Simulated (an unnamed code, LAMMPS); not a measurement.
# How settings change the result for liquid Zn38Se23S15 at 2420 K (76 atoms)

One fixed geometry of liquid Zn38Se23S15 at 2420 K (76 atoms) is solved on a ladder of settings. A setting counts as converged where the r.m.s. difference of forces stays under 1 % of the r.m.s. force.

Program: the unnamed code. Level of theory: Kohn-Sham DFT, PBE, PAW (set soft_2, large core), plane waves. Results are calculated unless marked as measured.

Most raw output is cut from this account.

### Step 1. The structure

The cell holds 76 atoms: 38 Zn, 23 Se and 15 S. Cell: a = 11.922 Å, b = 11.922 Å, c = 11.922 Å, α = 90.0°, β = 90.0°, γ = 90.0°. 76 atoms (38 Zn, 23 Se, 15 S) placed at random at 4.69 g/cm³, melted at 2500 K for 10 ps at fixed volume with the Stillinger-Weber II-VI potential (Zhou et al., Phys. Rev. B 88, 085309 (2013)). Snapshot at the end of a hold of 5 ps at 2420 K and fixed volume.

Limits known from the start: The starting topology of bonds comes from the classical model, and needn't be the one that DFT or experiment would give. Only the Γ point is sampled in the main run, in a cell whose shortest periodic width is 12 Å.

### Step 2. Making the structure

A classical potential supplies the starting structure, since it reaches far longer times than DFT.

This step: classical MD, Stillinger-Weber II-VI potential (Zhou et al., Phys. Rev. B 88, 085309 (2013)) (LAMMPS 22 Jul 2025 - Update 4).

in.lmp reads:

```
# melt-quench of Zn38Se23S15
units metal
atom_style atomic
boundary p p p
region box block 0 11.9218 0 11.9218 0 11.9218
create_box 3 box
mass 1 65.3800   # Zn
mass 2 78.9710   # Se
mass 3 32.0600   # S
create_atoms 1 random 38 259206 NULL overlap 2.03 maxtry 2000
create_atoms 2 random 23 259213 NULL overlap 2.03 maxtry 2000
create_atoms 3 random 15 259220 NULL overlap 2.03 maxtry 2000
pair_style sw
pair_coeff * * CdTeZnSeHgS0.sw Zn Se S
neigh_modify delay 0 every 1 check yes
thermo_style custom step time temp pe press density
thermo_modify norm yes
timestep 0.001
thermo 100
min_style cg
minimize 1e-4 1e-4 200 2000
reset_timestep 0
velocity all create 2500 259207 mom yes dist gaussian
fix lim all nve/limit 0.05
fix lan all langevin 2500 2500 0.1 259208 zero yes
thermo 500
run 1000 post no
unfix lim
unfix lan
thermo 1666
fix md all nvt temp 2500 2500 0.1
run 10000 post no
unfix md
thermo 1000
fix md all nvt temp 2500 2420 0.1
run 3000 post no
unfix md
compute msd all msd com yes
thermo 1250
fix md all nvt temp 2420 2420 0.1
run 5000 post no
print "== T2420: mean square displacement over the hold $(c_msd[4]:%.2f) A^2"
unfix md
uncompute msd
write_dump all custom T2420.dump id type xs ys zs modify sort id
```

Run with:

```console
$ lmp -in in.lmp -log none -nocite
```

### Step 3. Plane-wave single point

The first run fixes the reference, at a cutoff of 420 eV.

input.yaml reads:

```yaml
crystal:
  lattice:
    - [11.9218, 0.0, 0.0]
    - [0.0, 11.9218, 0.0]
    - [0.0, 0.0, 11.9218]
  atoms:
    - { symbol: Zn, position: [0.55565, 0.24581, 0.08135] }
    - { symbol: Zn, position: [0.47567, 0.66526, 0.76571] }
    - { symbol: Zn, position: [0.75563, 0.83552, 0.0696] }
    - { symbol: Zn, position: [0.24698, 0.17974, 0.98182] }
    - { symbol: Zn, position: [0.78625, 0.63085, 0.51357] }
    - { symbol: Zn, position: [0.79404, 0.77198, 0.28578] }
    - { symbol: Zn, position: [0.23439, 0.33762, 0.74005] }
    - { symbol: Zn, position: [0.32823, 0.41598, 0.24759] }
[... 64 atom lines left out ...]
    - { symbol: S, position: [0.46558, 0.74178, 0.58541] }
    - { symbol: S, position: [0.34871, 0.01236, 0.84219] }
    - { symbol: S, position: [0.74306, 0.84929, 0.478] }
    - { symbol: S, position: [0.22067, 0.69497, 0.67688] }
kpoints:
  mp_grid: { grid: [1, 1, 1] }
hamiltonian:
  xc: pbe
  pseudopotentials: { kind: paw, core: large }
scf:
  occupations: { method: gaussian, width: 0.025 }
output:
  forces: true
  stress: true
  populations: intrinsic
  dos:
    method: { smearing: { sigma: 0.15 } }
    de: 0.1
    projected: { site_lists: { S: [S], Se: [Se], Zn: [Zn] } }
  eigenvalues: true
  write_density: true
  write_potential: true
  volumetric_format: npy
  elf: true
```

Run with:

```console
$ dft run input.yaml --threads 8 --pin off --max-ram 15872MiB --backend cpu --events-out ev --progress --plain --runs-dir out
```

Run time: 30 s. Hardware: 8 threads of Arm Neoverse V1, shared host; peak memory 2.3 GiB.

The program notes that potentials were chosen by core size.

The run gave:

- free energy: -198949.4310 eV
- free energy per atom: -2617.7557 eV/atom
- SCF cycles: 21
- pressure: -1.087 GPa
- r.m.s. force component: 0.8115 eV/Å
- longest force: 3.277 eV/Å
- Fermi energy: 6.025 eV
- levels partly filled by over 2 per cent: 4

The r.m.s. force component of 0.81 eV/Å and the pressure of -1.1 GPa set the scale for the differences below.

### Step 4. Functional PBEsol

PBEsol restores the gradient expansion of exchange for slowly varying densities and usually gives shorter bonds in solids than PBE.

This step: Kohn-Sham DFT, PBEsol, PAW (set soft_2, large core), plane waves (unnamed code).

input.yaml, the sections that differ from step 3:

```yaml
hamiltonian:
  xc: pbesol
  pseudopotentials: { kind: paw, core: large }
output:
  forces: true
  stress: true
  populations: true
  dos:
    method: { smearing: { sigma: 0.1 } }
    de: 0.1
    projected: { site_lists: { S: [S], Se: [Se], Zn: [Zn] } }
  eigenvalues: true
# crystal, kpoints, scf: as in step 3
```

It took 28 s on 8 threads; peak memory 2.3 GiB; 3.5 min of CPU time.

Forces differ from the reference by 60 meV/Å r.m.s., 7.5 % of their size; the pressure by -3.1 GPa.

### Step 5. K-mesh 2×2×2

Large cells are often run on few k-points; this run checks whether the reference had enough.

This step: Kohn-Sham DFT, PBE, PAW (set soft_2, large core), plane waves (unnamed code).

input.yaml, the sections that differ from step 4:

```yaml
kpoints:
  mp_grid: { grid: [2, 2, 2] }
hamiltonian:
  xc: pbe
  pseudopotentials: { kind: paw, core: large }
output:
  forces: true
  stress: true
  populations: intrinsic
  dos:
    method: { smearing: { sigma: 0.15 } }
    de: 0.1
    projected: { site_lists: { S: [S], Se: [Se], Zn: [Zn] } }
  eigenvalues: true
# crystal, scf: as in step 4
```

Run time: 4.5 min. Hardware: 8 threads; peak memory 12 GiB.

The program notes that it cut back its work space to fit the memory limit.

Forces differ from the reference by 99 meV/Å r.m.s., 12 % of their size, far over a tolerance of 1 %; the energy by -6.0 meV/atom and the pressure by -0.056 GPa. It took 4.5 min and 19 cycles; the reference's time can't be set against it, since the two runs asked for unlike analyses. This is the tighter run, so the reference isn't converged in this setting (nor is this run shown to be).

### Step 6. Accuracy high

The program's preset is set to high. The cutoff stays at 420 eV, so this doesn't test the plane-wave basis.

Edit input.yaml of step 5 so:

```diff
@@ -8,3 +8,3 @@
 kpoints:
-  mp_grid: { grid: [2, 2, 2] }
+  mp_grid: { grid: [1, 1, 1] }
 hamiltonian:
@@ -23 +23,2 @@
   eigenvalues: true
+accuracy: high
```

Run time: 35 s. Hardware: 8 threads; peak memory 2.4 GiB.

Forces differ from the reference by 0.013 meV/Å r.m.s., 0.0016 % of their size, well within a tolerance of 1 %.

### Step 7. Support functions medium

With localised support functions most steps grow linearly with size, though the diagonalisation grows faster unless the density matrix is cut; this run measures error and cost at this size.

This step: Kohn-Sham DFT, PBE, PAW (set soft_2, large core), localised support functions (medium) (unnamed code).

input.yaml, the sections that differ from step 6:

```yaml
scf:
  occupations: { method: gaussian, width: 0.025 }
  eigensolver: { kind: { support_functions: { accuracy: medium } } }
  max_iter: 150
output:
  forces: true
  stress: true
  populations: true
  dos:
    method: { smearing: { sigma: 0.15 } }
    de: 0.1
    projected: { site_lists: { S: [S], Se: [Se], Zn: [Zn] } }
# crystal, kpoints, hamiltonian: as in step 6
# accuracy: removed
```

Run time: 98 s. Hardware: 8 threads; peak memory 2.7 GiB.

The program notes that the band table was not solved further than the SCF left it and it switched symmetry off.

Keys that differ from the reference: support_functions.accuracy = "medium" and scf.max_iter = 150.

Forces differ from the reference by 0.74 meV/Å r.m.s., 0.091 % of their size, well within a tolerance of 1 %; the energy by -1.6 meV/atom. It took 98 s and 17 cycles; the reference's time can't be set against it, since the two runs asked for unlike analyses.

### Step 8. Own harder PAW set (660 eV)

Another set of potentials is tried, to see how much of the result hangs on them. The valence count goes from 684 to 1218 electrons, so the frozen core changes too. Besides, the cutoff goes from 420 to 660 eV.

This step: Kohn-Sham DFT, PBE, PAW (dft set), plane waves (unnamed code).

input.yaml, the sections that differ from step 7:

```yaml
hamiltonian:
  xc: pbe
  pseudopotentials: { kind: paw, source: dft }
scf:
  occupations: { method: gaussian, width: 0.025 }
output:
  forces: true
  stress: true
  populations: intrinsic
  dos:
    method: { smearing: { sigma: 0.1 } }
    de: 0.1
    projected: { site_lists: { S: [S], Se: [Se], Zn: [Zn] } }
  eigenvalues: true
# crystal, kpoints: as in step 7
```

It took 1.9 min on 8 threads; peak memory 6.2 GiB; 15 min of CPU time.

Keys that differ from the reference: hamiltonian.pseudopotentials.core removed and hamiltonian.pseudopotentials.source = "dft".

Forces differ from the reference by 1.9 meV/Å r.m.s., 0.24 % of their size. It took 1.9 min and 24 cycles; the reference's time can't be set against it, since the two runs asked for unlike analyses.

### Step 9. Dispersion D3(BJ)

Semilocal functionals miss long-range dispersion, so a term for it is added. Such a term doesn't depend on the density, so the levels stay.

This step: Kohn-Sham DFT, PBE+D3(BJ), PAW (set soft_2, large core), plane waves (unnamed code).

input.yaml, the sections that differ from step 8:

```yaml
hamiltonian:
  xc: pbe
  pseudopotentials: { kind: paw, core: large }
  dispersion: d3bj
output:
  forces: true
  stress: true
  populations: true
  dos:
    method: { smearing: { sigma: 0.15 } }
    de: 0.1
    projected: { site_lists: { S: [S], Se: [Se], Zn: [Zn] } }
  eigenvalues: true
# crystal, kpoints, scf: as in step 8
```

It took 28 s on 8 threads; peak memory 2.3 GiB.

Forces differ from the reference by 8.2 meV/Å r.m.s., 1.0 % of their size; the pressure by -2.3 GPa.

### Step 10. Support functions low

This step: Kohn-Sham DFT, PBE, PAW (set soft_2, large core), localised support functions (low) (unnamed code).

input.yaml, the sections that differ from step 9:

```yaml
hamiltonian:
  xc: pbe
  pseudopotentials: { kind: paw, core: large }
scf:
  occupations: { method: gaussian, width: 0.025 }
  eigensolver: { kind: { support_functions: { accuracy: low } } }
  max_iter: 150
output:
  forces: true
  stress: true
  populations: true
  dos:
    method: { smearing: { sigma: 0.15 } }
    de: 0.1
    projected: { site_lists: { S: [S], Se: [Se], Zn: [Zn] } }
# crystal, kpoints: as in step 9
```

Run time: 85 s. Hardware: 8 threads; peak memory 2.7 GiB; 11 min of CPU time.

Keys that differ from the reference: support_functions.accuracy = "low" and scf.max_iter = 150.

Forces differ from the reference by 0.80 meV/Å r.m.s., 0.098 % of their size, well within a tolerance of 1 %; the energy by -1.6 meV/atom. It took 85 s and 15 cycles; the reference's time can't be set against it, since the two runs asked for unlike analyses.

### Step 11. Cutoff 600 eV

The basis is enlarged, to see how much basis error the reference still holds. It goes from 420 to 600 eV.

This step: Kohn-Sham DFT, PBE, PAW (set soft_2, large core), plane waves (unnamed code).

input.yaml, the sections that differ from step 10:

```yaml
scf:
  occupations: { method: gaussian, width: 0.025 }
output:
  forces: true
  stress: true
  populations: true
  dos:
    method: { smearing: { sigma: 0.15 } }
    de: 0.1
    projected: { site_lists: { S: [S], Se: [Se], Zn: [Zn] } }
  eigenvalues: true
basis:
  ecutwfc: "600 eV"
# crystal, kpoints, hamiltonian: as in step 10
```

Wall time 44 s (8 threads); peak memory 3.5 GiB.

Forces differ from the reference by 0.50 meV/Å r.m.s., 0.061 % of their size, well within a tolerance of 1 %; the energy by -1.4 meV/atom. It took 44 s and 22 cycles; the reference's time can't be set against it, since the two runs asked for unlike analyses.

### Step 12. Another try, on a changed input

The input is spoilt on purpose; the run shows how that looks.

This step: Kohn-Sham DFT, PBE, PAW (set soft_2, large core), localised support functions (low) (unnamed code).

input.yaml, the sections that differ from step 11:

```yaml
scf:
  occupations: { method: tetrahedron }
  eigensolver: { kind: { support_functions: { accuracy: low } } }
  max_iter: 60
output:
  forces: true
# crystal, kpoints, hamiltonian: as in step 11
# basis: removed
```

Run time: 0.03 s. Hardware: 8 threads; peak memory 0.032 GiB.

The run ended with an error.

The program's message: “Error: scf.eigensolver.kind.support_functions with scf.occupations.method: tetrahedron|tetrahedron_uncorrected — tetrahedra are not implemented on support functions; set another scf.occupations.method …”

The fault in the input: tetrahedra on support functions (support_functions.accuracy = "low", scf.occupations.method = "tetrahedron" and scf.occupations.width removed). The fix is to go back to the occupations of the reference.

### Step 13. With scf.eigensolver.kind = "davidson"

Changed here: scf.eigensolver.kind = "davidson".

This step: Kohn-Sham DFT, PBE, PAW (set soft_2, large core), plane waves (unnamed code).

input.yaml, the sections that differ from step 12:

```yaml
kpoints:
  mp_grid: { grid: [1, 1, 1], shift: [0.0, 0.0, 0.0] }
scf:
  occupations: { method: gaussian, width: 0.025 }
  eigensolver: { kind: davidson }
output:
  forces: true
  stress: true
  populations: true
  dos:
    method: { smearing: { sigma: 0.15 } }
    de: 0.1
    projected: { site_lists: { S: [S], Se: [Se], Zn: [Zn] } }
  eigenvalues: true
# crystal, hamiltonian: as in step 12
```

Run time: 48 s. Hardware: 8 threads; peak memory 2.3 GiB.

Forces differ from the reference by 0.009 meV/Å r.m.s., 0.0012 % of their size, well within a tolerance of 1 %. It took 48 s and 22 cycles; the reference's time can't be set against it, since the two runs asked for unlike analyses.

### Step 14. Cost against change

Differences are against the plane-wave reference (Kohn-Sham DFT, PBE, PAW (set soft_2, large core), plane waves), whose r.m.s. force component is 0.811 eV/Å. Energies are set beside the reference only for runs with its functional, potentials and electron count. The program adds a Pulay correction for the finite basis to its stress, so pressure follows the cutoff otherwise than in a code without one. Times are for 8 threads of Arm Neoverse V1, shared host. The reference's time includes ELF and grids, which some other runs skip.

```tsv
run	Δ force, r.m.s. (meV/Å)	share of r.m.s. force (%)	Δ energy (meV/atom)	Δ pressure (GPa)	cycles	time	host memory (GiB)
reference	-	-	-	-	21	30 s	2.3
functional PBEsol	60.5	7.45	-	-3.12	21	28 s	2.3
k-mesh 2×2×2	99.2	12.2	-6.03	-0.0557	19	4.5 min	12
accuracy high	0.013	0.0016	0	0	27	35 s	2.4
support functions medium	0.738	0.0909	-1.61	0.0062	17	98 s	2.7
own harder PAW set (660 eV)	1.95	0.240	-	0.0086	24	1.9 min	6.2
dispersion D3(BJ)	8.23	1.01	-	-2.29	21	28 s	2.3
support functions low	0.797	0.0983	-1.61	0.0068	15	85 s	2.7
cutoff 600 eV	0.497	0.0612	-1.37	-0.0078	22	44 s	3.5
scf.eigensolver.kind = "davidson"	0.009	0.0012	0	0	22	48 s	2.3
```

[end of part 1 of 2]

[Logs are printed without paths, hosts, clocks, repeated set-up lines and the standing remarks that a program may print on its own settings, such as how far it seeks lower states.]

[Hosts, paths, dates, database ids (printed as entryN), source tags and the programs' standing remarks are cut or masked in the printed files.]
